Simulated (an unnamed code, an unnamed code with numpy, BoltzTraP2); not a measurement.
# Strain and the band edges of BeTe, part 2 of 2

Aim: how do the band edges of BeTe move and split under small strains? The cell was relaxed beforehand at this level; its volume lies 6.0 % under that of the starting entry.

unnamed code; DFT LDA, scalar-relativistic, plane waves, PAW.

So far. Step 5 (Strained cell: uniform, -0.5 %): The pressure is 1.02 GPa.

### Step 9. Strained cell: along z, -0.5 %

The same strain reversed: the difference of the two runs gives the linear term.

The cell differs from the one that the last finished run ended in (c 6.496 → 6.431 Å).

input.yaml

```yaml
crystal:
  lattice:
    - [3.9114902498, 0.0, 0.0]
    - [-1.9557451249, 3.387449923, 0.0]
    - [0.0, 0.0, 6.4310051747]
  atoms:
    - { symbol: Be, position: [0.6666666667, 0.3333333333, 0.5008167188] }
    - { symbol: Be, position: [0.3333333333, 0.6666666667, 0.0008167188] }
    - { symbol: Te, position: [0.6666666667, 0.3333333333, 0.8741842812] }
    - { symbol: Te, position: [0.3333333333, 0.6666666667, 0.3741842812] }
kpoints:
  mp_grid: { grid: [6, 6, 4] }
hamiltonian:
  xc: lda
scf:
  occupations: { method: gaussian, width: 0.01 }
  n_extra_bands: 8
output:
  forces: true
  stress: true
  eigenvalues: true
  eigenstates:
    kpoints:
      - [0.333333333, 0.333333333, 0.0]
      - [0.5, 0.5, 0.0]
      - [0.0, 0.5, 0.0]
      - [0.5, 0.0, 0.0]
      - [0.0, 0.0, 0.0]
  write_potential: true
  volumetric_format: npy
relax:
  adjacent_minimum: "off"
  f_tol: 0.002
  max_steps: 30
```

Launch:

```
> dft run input.yaml --threads 2 --pin off --max-ram 5120MiB --backend cpu --events-out ev --progress --plain --runs-dir out
```

Numbers of over 12 decimals in the logs are rounded to 6 here.

Log:

```text
[...]
Crystal: 4 atoms, lattice volume = 85.211 Å³
Basis set: ecut = 420 eV, 1689 PW (Γ)
Bands: 26, of which v1, the nominal top of the filled ones, is band 18 counted from 1 (17 counted from 0)
Symmetry: 12 space group operations
[...]
k-points: 21 of 144 (time reversal used)
[...]
--- Relaxed structure (3 steps of the walk, 3 accepted, 0 SCFs on fresh bases) ---
  F+E_penalty+E_count = -13832.27802451 eV   max|allowed force component| = 3.706e-5 eV/Å
  atoms:
    - { symbol: Be, position: [0.666667, 0.333333, 0.500480] }
    - { symbol: Be, position: [0.333333, 0.666667, 0.000480135] }
    - { symbol: Te, position: [0.666667, 0.333333, 0.874521] }
    - { symbol: Te, position: [0.333333, 0.666667, 0.374521] }
[key lines of the parts left out:]
SCF converged after 3 iterations
Free energy (F): -13832.278025 eV
Fermi energy:    8.928578 eV
P = ⅓ Tr σ = 0.3622 GPa (3.622 kbar)
```

Run time: 6.5 s. Hardware: 2 threads of Arm Neoverse V2, shared host; peak memory 0.32 GiB.

From the run's Fermi level; bands 1 to 18 are filled. Levels at the listed points:

```
    k1      k2  k3  band 16 (eV)  band 17 (eV)  band 18 (eV)  band 19 (eV)  band 20 (eV)  band 21 (eV)
0.3333  0.3333   0         -4.24         -4.24        -4.149         1.036         5.088         5.088
   0.5     0.5   0        -3.926        -3.597        -2.334         1.041         2.751         3.216
     0     0.5   0        -3.926        -3.597        -2.334         1.041         2.751         3.216
   0.5       0   0        -3.926        -3.597        -2.334         1.041         2.751         3.216
     0       0   0        -1.214        -1.036        -1.036         1.785         2.269         2.269
```

### Step 10. Deformation potentials

Levels of different cells share no zero. Differences between bands need none; single edges are taken against the potential at the nuclei and a deep semicore band.

This step: DFT LDA, scalar-relativistic, plane waves, PAW (unnamed code with numpy post-processing).

This step gave:

```
modulus for uniform scaling (Voigt)     : 63.7 GPa
conduction volume potential             : 1.398 eV, from the deepest semicore band
valence volume potential                : -2.521 eV, from the deepest semicore band
longitudinal constants                  : 126.7, 126.7, 146.7 GPa, along x, y and z of the run's Cartesian frame, ions relaxed
effective acoustic potentials           : 2.16, 3.67 eV, electrons and holes, as the scattering model takes them: the volume part, with a shear part where a uniaxial potential or b and d were obtained; below cubic symmetry the r.m.s. over the strain directions that were run, each counted once
bulk modulus                            : 63.7 GPa
volume deformation potential of the gap : 3.92 eV, dE_gap/dlnV
pressure coefficient of the gap         : -63 meV/GPa
```

Central differences at +-0.005; hydro per unit volume strain; mean over a degenerate set; potential at the nuclei: smooth potential under a Gaussian of 0.2 Å, mean over atoms; neither reference gives absolute potentials. Deformation, by row:

```
strain        band  point  kx (Å⁻¹)  ky (Å⁻¹)  kz (Å⁻¹)  dE/d(strain), from the electrostatic potential at the nuclei (eV)  the same from the deepest semicore band (eV)  lowest branch less the mean (eV)  highest branch less the mean (eV)
 hydro  conduction      K    -1.071         0         0                                                              3.604                                         1.398                                 -                                  -
 hydro  conduction      M    -0.803     0.464         0                                                              1.541                                        -0.665                                 -                                  -
 hydro     valence      Γ         0         0         0                                                             -0.316                                        -2.521                                 0                                  0
    xx  conduction      K    -1.071         0         0                                                              4.988                                         2.761                                 -                                  -
    xx  conduction      M    -0.803     0.464         0                                                              2.876                                         0.649                                 -                                  -
    xx  conduction      M         0    -0.927         0                                                             -8.287                                        -10.51                                 -                                  -
    xx     valence      Γ         0         0         0                                                             -1.607                                        -3.834                            -3.487                              3.487
    zz  conduction      K    -1.071         0         0                                                               0.86                                        -1.304                                 -                                  -
    zz  conduction      M    -0.803     0.464         0                                                              6.303                                         4.139                                 -                                  -
    zz     valence      Γ         0         0         0                                                              2.247                                         0.082                                 0                                  0
```

One per cent more volume, by uniform scaling, moves the gap of 2.06 eV by +39 meV.

### Step 11. Outcome

```yaml
modulus_for_uniform_scaling_voigt: 63.7 GPa
conduction_volume_potential: 1.398 eV, from the deepest semicore band
valence_volume_potential: -2.521 eV, from the deepest semicore band
longitudinal_constants: 126.7, 126.7, 146.7 GPa, along x, y and z of the run's Cartesian frame, ions relaxed
effective_acoustic_potentials: 2.16, 3.67 eV, electrons and holes, as the scattering model takes them: the volume part, with a shear part where a uniaxial potential or b and d were obtained; below cubic symmetry the r.m.s. over the strain directions that were run, each counted once
bulk_modulus: 63.7 GPa
volume_deformation_potential_of_the_gap: 3.92 eV, dE_gap/dlnV
pressure_coefficient_of_the_gap: -63 meV/GPa
```

The gap changes by 3.92 eV per unit of uniform volume strain, and by -63 meV per GPa of hydrostatic pressure. Uniform shrinking of the cell narrows the gap. Differences between bands need no reference. Shifts of a single edge depend on the reference, and neither one used here is absolute. The order of the valleys is fragile: by their volume potentials in LDA the M valley drops below the K valley at a volume change of about +1.7 %, while the starting entry lies at +6.4 %, beyond that point. Spin–orbit coupling is left out, which can shift and split bands of the heavier elements.

[Launcher and loader lines and one remark on files are left out of these logs.]

[Logs are printed without paths, hosts, clocks, repeated set-up lines and the standing remarks that a program may print on its own settings, such as how far it seeks lower states.]

[Hosts, paths, dates, database ids (printed as entryN), source tags and the programs' standing remarks are cut or masked in the printed files.]
